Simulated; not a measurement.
**YTiO3: parallel and opposed starts**

Wanted: the moments of YTiO3 and the energy of each order that was tried.

Method: PBEsol with U = 3 eV on Ti d; plane-wave spin-polarised DFT, collinear, default PAW files, self-consistent single point.

This is a report of a sequence of runs, with most program output left out.

### 1. Set-up

It takes space group Pnma (No. 62, orthorhombic). Conventional cell: a = 5.690 Å, b = 7.613 Å, c = 5.338 Å, α = 90.00°, β = 90.00°, γ = 90.00°. Nearest to Y lie 8 O at 2.24 to 2.69 Å. Nearest to Ti lie 6 O at 2.02 to 2.08 Å. Nearest to O lie 2 Ti at 2.02 Å and 2 Y at 2.24 to 2.31 Å. Nearest to O lie 2 Ti at 2.03 to 2.08 Å and 3 Y at 2.28 to 2.69 Å. Farther neighbours and most contacts between anions are not listed.

Structure file:

```xyz
20
Lattice="5.6901 0.0000 0.0000 0.0000 7.6130 0.0000 0.0000 0.0000 5.3381" Properties=species:S:1:pos:R:3 pbc="T T T"
Y     0.4176    1.9033    5.2257
Y     2.4275    5.7098    2.5567
Y     3.2626    1.9033    2.7814
Y     5.2725    5.7098    0.1124
Ti    2.8451    0.0000    0.0000
Ti    0.0000    0.0000    2.6690
Ti    0.0000    3.8065    2.6690
Ti    2.8451    3.8065    0.0000
O     2.6024    1.9033    0.6454
O     0.2426    5.7098    3.3144
O     5.4475    1.9033    2.0237
O     3.0877    5.7098    4.6927
O     1.7606    0.4434    3.6849
O     1.0844    7.1696    1.0159
O     4.6057    3.3631    4.3222
O     3.9295    4.2499    1.6532
O     3.9295    7.1696    1.6532
O     4.6057    0.4434    4.3222
O     1.0844    4.2499    1.0159
O     1.7606    3.3631    3.6849
```

### 2. Start 1: ferro ++++

The density is converged from the given moments; the state reached depends on that start.

All moments start parallel, the simplest order.

input.yaml

```yaml
crystal:
  lattice:
    - [5.6901, 0.0, 0.0]
    - [0.0, 7.613, 0.0]
    - [0.0, 0.0, 5.3381]
  atoms:
    - { symbol: "Y", position: [0.07339, 0.25, 0.97895] }
    - { symbol: "Y", position: [0.42661, 0.75, 0.47895] }
    - { symbol: "Y", position: [0.57339, 0.25, 0.52105] }
    - { symbol: "Y", position: [0.92661, 0.75, 0.02105] }
    - { symbol: Ti, position: [0.5, 0.0, 0.0], spin: 1.0 }
    - { symbol: Ti, position: [0.0, 0.0, 0.5], spin: 1.0 }
    - { symbol: Ti, position: [0.0, 0.5, 0.5], spin: 1.0 }
    - { symbol: Ti, position: [0.5, 0.5, 0.0], spin: 1.0 }
    - { symbol: O, position: [0.45736, 0.25, 0.1209] }
    - { symbol: O, position: [0.04264, 0.75, 0.6209] }
    - { symbol: O, position: [0.95736, 0.25, 0.3791] }
    - { symbol: O, position: [0.54264, 0.75, 0.8791] }
    - { symbol: O, position: [0.30942, 0.05824, 0.69031] }
    - { symbol: O, position: [0.19058, 0.94176, 0.19031] }
    - { symbol: O, position: [0.80942, 0.44176, 0.80969] }
    - { symbol: O, position: [0.69058, 0.55824, 0.30969] }
    - { symbol: O, position: [0.69058, 0.94176, 0.30969] }
    - { symbol: O, position: [0.80942, 0.05824, 0.80969] }
    - { symbol: O, position: [0.19058, 0.55824, 0.19031] }
    - { symbol: O, position: [0.30942, 0.44176, 0.69031] }
magnetization:
  spin_polarized: true
kpoints:
  mp_grid: { grid: [6, 4, 6] }
hamiltonian:
  xc: pbesol
  hubbard:
    sites: [{ species: Ti, l: d, u_eff: 3.0 }]
    projectors: ortho-atomic
scf:
  occupations: { method: fermi_dirac, width: 0.02 }
checkpoint:
  write: ground.run
  compress: false
  write_wavefunctions: false
  write_every: 100000
```

Run with:

```
$ dft run input.yaml --threads 32 --pin off --max-ram 92160MiB --backend cuda --events-out ev --progress --plain --runs-dir out --max-vram 78GiB
```

Wall time 24 s (1 × NVIDIA GB200 with 32 threads of Arm Neoverse V2, shared host); peak memory 4.7 GiB.

Site moment by atom:

```csv
atom,site moment (μB)
Y1,0.010
Y2,0.010
Y3,0.010
Y4,0.010
Ti5,0.668
Ti6,0.668
Ti7,0.668
Ti8,0.668
O9,0.003
O10,0.003
O11,0.003
O12,0.003
O13,0.004
O14,0.004
O15,0.004
O16,0.004
O17,0.004
O18,0.004
O19,0.004
O20,0.004
```

The run ends ferromagnetic, with moments up to 0.668 μB.

### 3. Run 2 (antiferro ++−−)

Opposed moments come next; the k mesh has the same density, so that energies compare.

The shells start from the occupation matrices of the lowest run so far, in the hope that the orders share one orbital state.

input.yaml, as its differences from that of step 2:

```diff
@@ -12,4 +12,4 @@
     - { symbol: Ti, position: [0.0, 0.0, 0.5], spin: 1.0 }
-    - { symbol: Ti, position: [0.0, 0.5, 0.5], spin: 1.0 }
-    - { symbol: Ti, position: [0.5, 0.5, 0.0], spin: 1.0 }
+    - { symbol: Ti, position: [0.0, 0.5, 0.5], spin: -1.0 }
+    - { symbol: Ti, position: [0.5, 0.5, 0.0], spin: -1.0 }
     - { symbol: O, position: [0.45736, 0.25, 0.1209] }
@@ -33,3 +33,64 @@
   hubbard:
-    sites: [{ species: Ti, l: d, u_eff: 3.0 }]
+    occupation_matrices:
+      a4_more:
+        matrix:
+          - [0.2355, -0.0138, 0.1403, -0.1115, 0.1459]
+          - [-0.0138, 0.2204, 0.044, -0.0444, 0.0767]
+          - [0.1403, 0.044, 0.359, -0.1847, 0.2228]
+          - [-0.1115, -0.0444, -0.1847, 0.4641, -0.2507]
+          - [0.1459, 0.0767, 0.2228, -0.2507, 0.3815]
+      a4_less:
+        matrix:
+          - [0.1327, -0.0449, 0.0212, 0.0292, 0.0001]
+          - [-0.0449, 0.1848, -0.0114, 0.0104, 0.0263]
+          - [0.0212, -0.0114, 0.1289, 0.0515, 0.0005]
+          - [0.0292, 0.0104, 0.0515, 0.1702, 0.0203]
+          - [0.0001, 0.0263, 0.0005, 0.0203, 0.106]
+      a5_more:
+        matrix:
+          - [0.2355, 0.0138, -0.1403, -0.1115, 0.1459]
+          - [0.0138, 0.2204, 0.044, 0.0444, -0.0767]
+          - [-0.1403, 0.044, 0.359, 0.1847, -0.2228]
+          - [-0.1115, 0.0444, 0.1847, 0.4641, -0.2507]
+          - [0.1459, -0.0767, -0.2228, -0.2507, 0.3815]
+      a5_less:
+        matrix:
+          - [0.1327, 0.0449, -0.0212, 0.0292, 0.0001]
+          - [0.0449, 0.1848, -0.0114, -0.0104, -0.0263]
+          - [-0.0212, -0.0114, 0.1289, -0.0515, -0.0005]
+          - [0.0292, -0.0104, -0.0515, 0.1702, 0.0203]
+          - [0.0001, -0.0263, -0.0005, 0.0203, 0.106]
+      a6_more:
+        matrix:
+          - [0.2355, 0.0138, 0.1403, -0.1115, -0.1459]
+          - [0.0138, 0.2204, -0.044, 0.0444, 0.0767]
+          - [0.1403, -0.044, 0.359, -0.1847, -0.2228]
+          - [-0.1115, 0.0444, -0.1847, 0.4641, 0.2507]
+          - [-0.1459, 0.0767, -0.2228, 0.2507, 0.3815]
+      a6_less:
+        matrix:
+          - [0.1327, 0.0449, 0.0212, 0.0292, -0.0001]
+          - [0.0449, 0.1848, 0.0114, -0.0104, 0.0263]
+          - [0.0212, 0.0114, 0.1289, 0.0515, -0.0005]
+          - [0.0292, -0.0104, 0.0515, 0.1702, -0.0203]
+          - [-0.0001, 0.0263, -0.0005, -0.0203, 0.106]
+      a7_more:
+        matrix:
+          - [0.2355, -0.0138, -0.1403, -0.1115, -0.1459]
+          - [-0.0138, 0.2204, -0.044, -0.0444, -0.0767]
+          - [-0.1403, -0.044, 0.359, 0.1847, 0.2228]
+          - [-0.1115, -0.0444, 0.1847, 0.4641, 0.2507]
+          - [-0.1459, -0.0767, 0.2228, 0.2507, 0.3815]
+      a7_less:
+        matrix:
+          - [0.1327, -0.0449, -0.0212, 0.0292, -0.0001]
+          - [-0.0449, 0.1848, 0.0114, 0.0104, -0.0263]
+          - [-0.0212, 0.0114, 0.1289, -0.0515, 0.0005]
+          - [0.0292, 0.0104, -0.0515, 0.1702, -0.0203]
+          - [-0.0001, -0.0263, 0.0005, -0.0203, 0.106]
+    sites:
+      - { site: 4, l: d, u_eff: 3.0, starting_ns: [{ spin: up, occupation_matrix: a4_more }, { spin: down, occupation_matrix: a4_less }] }
+      - { site: 5, l: d, u_eff: 3.0, starting_ns: [{ spin: up, occupation_matrix: a5_more }, { spin: down, occupation_matrix: a5_less }] }
+      - { site: 6, l: d, u_eff: 3.0, starting_ns: [{ spin: up, occupation_matrix: a6_less }, { spin: down, occupation_matrix: a6_more }] }
+      - { site: 7, l: d, u_eff: 3.0, starting_ns: [{ spin: up, occupation_matrix: a7_less }, { spin: down, occupation_matrix: a7_more }] }
     projectors: ortho-atomic
@@ -37,2 +98,3 @@
   occupations: { method: fermi_dirac, width: 0.02 }
+  lower_state_search: "off"
 checkpoint:
```

Run time: 4.2 s. Hardware: 1 × NVIDIA GB200 with 32 threads; peak memory 1.4 GiB; 52 s of CPU time.

Site moment by atom:

| atom | site moment (μB) |
| --- | --- |
| Y1 | 0.000 |
| Y2 | 0.000 |
| Y3 | 0.000 |
| Y4 | 0.000 |
| Ti5 | 0.660 |
| Ti6 | 0.660 |
| Ti7 | -0.660 |
| Ti8 | -0.660 |
| O9 | 0.000 |
| O10 | 0.000 |
| O11 | 0.000 |
| O12 | 0.000 |
| O13 | 0.003 |
| O14 | 0.003 |
| O15 | -0.003 |
| O16 | -0.003 |
| O17 | 0.003 |
| O18 | 0.003 |
| O19 | -0.003 |
| O20 | -0.003 |

The run ends antiferromagnetic, with moments up to 0.660 μB, 0.709 meV an atom above the first run in free energy.

### 4. Order 3, typed as antiferro +−−+

The shells start from the occupation matrices of the lowest run so far, in the hope that the orders share one orbital state.

input.yaml, as its differences from that of step 3:

```diff
@@ -11,5 +11,5 @@
     - { symbol: Ti, position: [0.5, 0.0, 0.0], spin: 1.0 }
-    - { symbol: Ti, position: [0.0, 0.0, 0.5], spin: 1.0 }
+    - { symbol: Ti, position: [0.0, 0.0, 0.5], spin: -1.0 }
     - { symbol: Ti, position: [0.0, 0.5, 0.5], spin: -1.0 }
-    - { symbol: Ti, position: [0.5, 0.5, 0.0], spin: -1.0 }
+    - { symbol: Ti, position: [0.5, 0.5, 0.0], spin: 1.0 }
     - { symbol: O, position: [0.45736, 0.25, 0.1209] }
@@ -92,5 +92,5 @@
       - { site: 4, l: d, u_eff: 3.0, starting_ns: [{ spin: up, occupation_matrix: a4_more }, { spin: down, occupation_matrix: a4_less }] }
-      - { site: 5, l: d, u_eff: 3.0, starting_ns: [{ spin: up, occupation_matrix: a5_more }, { spin: down, occupation_matrix: a5_less }] }
+      - { site: 5, l: d, u_eff: 3.0, starting_ns: [{ spin: up, occupation_matrix: a5_less }, { spin: down, occupation_matrix: a5_more }] }
       - { site: 6, l: d, u_eff: 3.0, starting_ns: [{ spin: up, occupation_matrix: a6_less }, { spin: down, occupation_matrix: a6_more }] }
-      - { site: 7, l: d, u_eff: 3.0, starting_ns: [{ spin: up, occupation_matrix: a7_less }, { spin: down, occupation_matrix: a7_more }] }
+      - { site: 7, l: d, u_eff: 3.0, starting_ns: [{ spin: up, occupation_matrix: a7_more }, { spin: down, occupation_matrix: a7_less }] }
     projectors: ortho-atomic
```

Run time: 3.5 s. Hardware: 1 × NVIDIA GB200 with 32 threads; peak memory 1.6 GiB.

Site moment by atom:

```
atom  site moment (μB)
  Y1            -0.003
  Y2             0.003
  Y3             0.003
  Y4            -0.003
 Ti5             0.639
 Ti6            -0.639
 Ti7            -0.639
 Ti8             0.639
  O9            -0.008
 O10             0.008
 O11             0.008
 O12            -0.008
 O13            -0.004
 O14             0.004
 O15             0.004
 O16            -0.004
 O17            -0.004
 O18             0.004
 O19             0.004
 O20            -0.004
```

The run ends antiferromagnetic, with moments up to 0.639 μB, 2.20 meV an atom above the first run in free energy.

### 5. Run 4 (antiferro q=(1/2,0,0) +−+−−+−+)

Wavevectors q are in fractions of the reciprocal vectors of the first cell as typed.

The shells start from the occupation matrices of the lowest run so far, in the hope that the orders share one orbital state.

The cell is doubled to 40 atoms to hold this order.

input.yaml

```yaml
crystal:
  lattice:
    - [11.3802, 0.0, 0.0]
    - [0.0, 7.613, 0.0]
    - [0.0, 0.0, 5.3381]
  atoms:
    - { symbol: "Y", position: [0.036695, 0.25, 0.97895] }
    - { symbol: "Y", position: [0.536695, 0.25, 0.97895] }
    - { symbol: "Y", position: [0.213305, 0.75, 0.47895] }
    - { symbol: "Y", position: [0.713305, 0.75, 0.47895] }
    - { symbol: "Y", position: [0.286695, 0.25, 0.52105] }
    - { symbol: "Y", position: [0.786695, 0.25, 0.52105] }
    - { symbol: "Y", position: [0.463305, 0.75, 0.02105] }
    - { symbol: "Y", position: [0.963305, 0.75, 0.02105] }
    - { symbol: Ti, position: [0.25, 0.0, 0.0], spin: 1.0 }
    - { symbol: Ti, position: [0.75, 0.0, 0.0], spin: -1.0 }
    - { symbol: Ti, position: [0.0, 0.0, 0.5], spin: 1.0 }
    - { symbol: Ti, position: [0.5, 0.0, 0.5], spin: -1.0 }
    - { symbol: Ti, position: [0.0, 0.5, 0.5], spin: -1.0 }
    - { symbol: Ti, position: [0.5, 0.5, 0.5], spin: 1.0 }
    - { symbol: Ti, position: [0.25, 0.5, 0.0], spin: -1.0 }
    - { symbol: Ti, position: [0.75, 0.5, 0.0], spin: 1.0 }
[... 20 atom lines left out ...]
    - { symbol: O, position: [0.09529, 0.55824, 0.19031] }
    - { symbol: O, position: [0.59529, 0.55824, 0.19031] }
    - { symbol: O, position: [0.15471, 0.44176, 0.69031] }
    - { symbol: O, position: [0.65471, 0.44176, 0.69031] }
magnetization:
  spin_polarized: true
kpoints:
  mp_grid: { grid: [3, 4, 6] }
hamiltonian:
  xc: pbesol
  hubbard:
    occupation_matrices:
      a4_more:
        matrix:
          - [0.2355, -0.0138, 0.1403, -0.1115, 0.1459]
          - [-0.0138, 0.2204, 0.044, -0.0444, 0.0767]
          - [0.1403, 0.044, 0.359, -0.1847, 0.2228]
          - [-0.1115, -0.0444, -0.1847, 0.4641, -0.2507]
          - [0.1459, 0.0767, 0.2228, -0.2507, 0.3815]
      a4_less:
        matrix:
          - [0.1327, -0.0449, 0.0212, 0.0292, 0.0001]
          - [-0.0449, 0.1848, -0.0114, 0.0104, 0.0263]
          - [0.0212, -0.0114, 0.1289, 0.0515, 0.0005]
          - [0.0292, 0.0104, 0.0515, 0.1702, 0.0203]
          - [0.0001, 0.0263, 0.0005, 0.0203, 0.106]
      a5_more:
        matrix:
          - [0.2355, 0.0138, -0.1403, -0.1115, 0.1459]
          - [0.0138, 0.2204, 0.044, 0.0444, -0.0767]
          - [-0.1403, 0.044, 0.359, 0.1847, -0.2228]
          - [-0.1115, 0.0444, 0.1847, 0.4641, -0.2507]
          - [0.1459, -0.0767, -0.2228, -0.2507, 0.3815]
      a5_less:
        matrix:
          - [0.1327, 0.0449, -0.0212, 0.0292, 0.0001]
          - [0.0449, 0.1848, -0.0114, -0.0104, -0.0263]
          - [-0.0212, -0.0114, 0.1289, -0.0515, -0.0005]
          - [0.0292, -0.0104, -0.0515, 0.1702, 0.0203]
          - [0.0001, -0.0263, -0.0005, 0.0203, 0.106]
      a6_more:
        matrix:
          - [0.2355, 0.0138, 0.1403, -0.1115, -0.1459]
          - [0.0138, 0.2204, -0.044, 0.0444, 0.0767]
          - [0.1403, -0.044, 0.359, -0.1847, -0.2228]
          - [-0.1115, 0.0444, -0.1847, 0.4641, 0.2507]
          - [-0.1459, 0.0767, -0.2228, 0.2507, 0.3815]
      a6_less:
        matrix:
          - [0.1327, 0.0449, 0.0212, 0.0292, -0.0001]
          - [0.0449, 0.1848, 0.0114, -0.0104, 0.0263]
          - [0.0212, 0.0114, 0.1289, 0.0515, -0.0005]
          - [0.0292, -0.0104, 0.0515, 0.1702, -0.0203]
          - [-0.0001, 0.0263, -0.0005, -0.0203, 0.106]
      a7_more:
        matrix:
          - [0.2355, -0.0138, -0.1403, -0.1115, -0.1459]
          - [-0.0138, 0.2204, -0.044, -0.0444, -0.0767]
          - [-0.1403, -0.044, 0.359, 0.1847, 0.2228]
          - [-0.1115, -0.0444, 0.1847, 0.4641, 0.2507]
          - [-0.1459, -0.0767, 0.2228, 0.2507, 0.3815]
      a7_less:
        matrix:
          - [0.1327, -0.0449, -0.0212, 0.0292, -0.0001]
          - [-0.0449, 0.1848, 0.0114, 0.0104, -0.0263]
          - [-0.0212, 0.0114, 0.1289, -0.0515, 0.0005]
          - [0.0292, 0.0104, -0.0515, 0.1702, -0.0203]
          - [-0.0001, -0.0263, 0.0005, -0.0203, 0.106]
    sites:
      - { site: 8, l: d, u_eff: 3.0, starting_ns: [{ spin: up, occupation_matrix: a4_more }, { spin: down, occupation_matrix: a4_less }] }
      - { site: 9, l: d, u_eff: 3.0, starting_ns: [{ spin: up, occupation_matrix: a4_less }, { spin: down, occupation_matrix: a4_more }] }
      - { site: 10, l: d, u_eff: 3.0, starting_ns: [{ spin: up, occupation_matrix: a5_more }, { spin: down, occupation_matrix: a5_less }] }
      - { site: 11, l: d, u_eff: 3.0, starting_ns: [{ spin: up, occupation_matrix: a5_less }, { spin: down, occupation_matrix: a5_more }] }
      - { site: 12, l: d, u_eff: 3.0, starting_ns: [{ spin: up, occupation_matrix: a6_less }, { spin: down, occupation_matrix: a6_more }] }
      - { site: 13, l: d, u_eff: 3.0, starting_ns: [{ spin: up, occupation_matrix: a6_more }, { spin: down, occupation_matrix: a6_less }] }
      - { site: 14, l: d, u_eff: 3.0, starting_ns: [{ spin: up, occupation_matrix: a7_less }, { spin: down, occupation_matrix: a7_more }] }
      - { site: 15, l: d, u_eff: 3.0, starting_ns: [{ spin: up, occupation_matrix: a7_more }, { spin: down, occupation_matrix: a7_less }] }
    projectors: ortho-atomic
scf:
  occupations: { method: fermi_dirac, width: 0.02 }
  lower_state_search: "off"
checkpoint:
  write: ground.run
  compress: false
  write_wavefunctions: false
  write_every: 100000
```

Wall time 5.7 s (1 × NVIDIA GB200 with 32 threads); peak memory 2 GiB; 53 s of CPU time.

The run ends antiferromagnetic, with moments up to 0.646 μB, 1.88 meV an atom above the first run in free energy.

(Continued in part 2 of 2.)

[Logs and program files are shortened in this print: banners, set-up blocks, solver, clock and traceback lines can be left out without a mark of their own.]

[Logs are printed without paths, hosts, clocks, repeated set-up lines and the standing remarks that a program may print on its own settings, such as how far it seeks lower states.]

[Hosts, paths, dates, database ids (printed as entryN), source tags and the programs' standing remarks are cut or masked in the printed files.]

[Where a cell is said to come from a database of computed structures, the database is the Materials Project.]
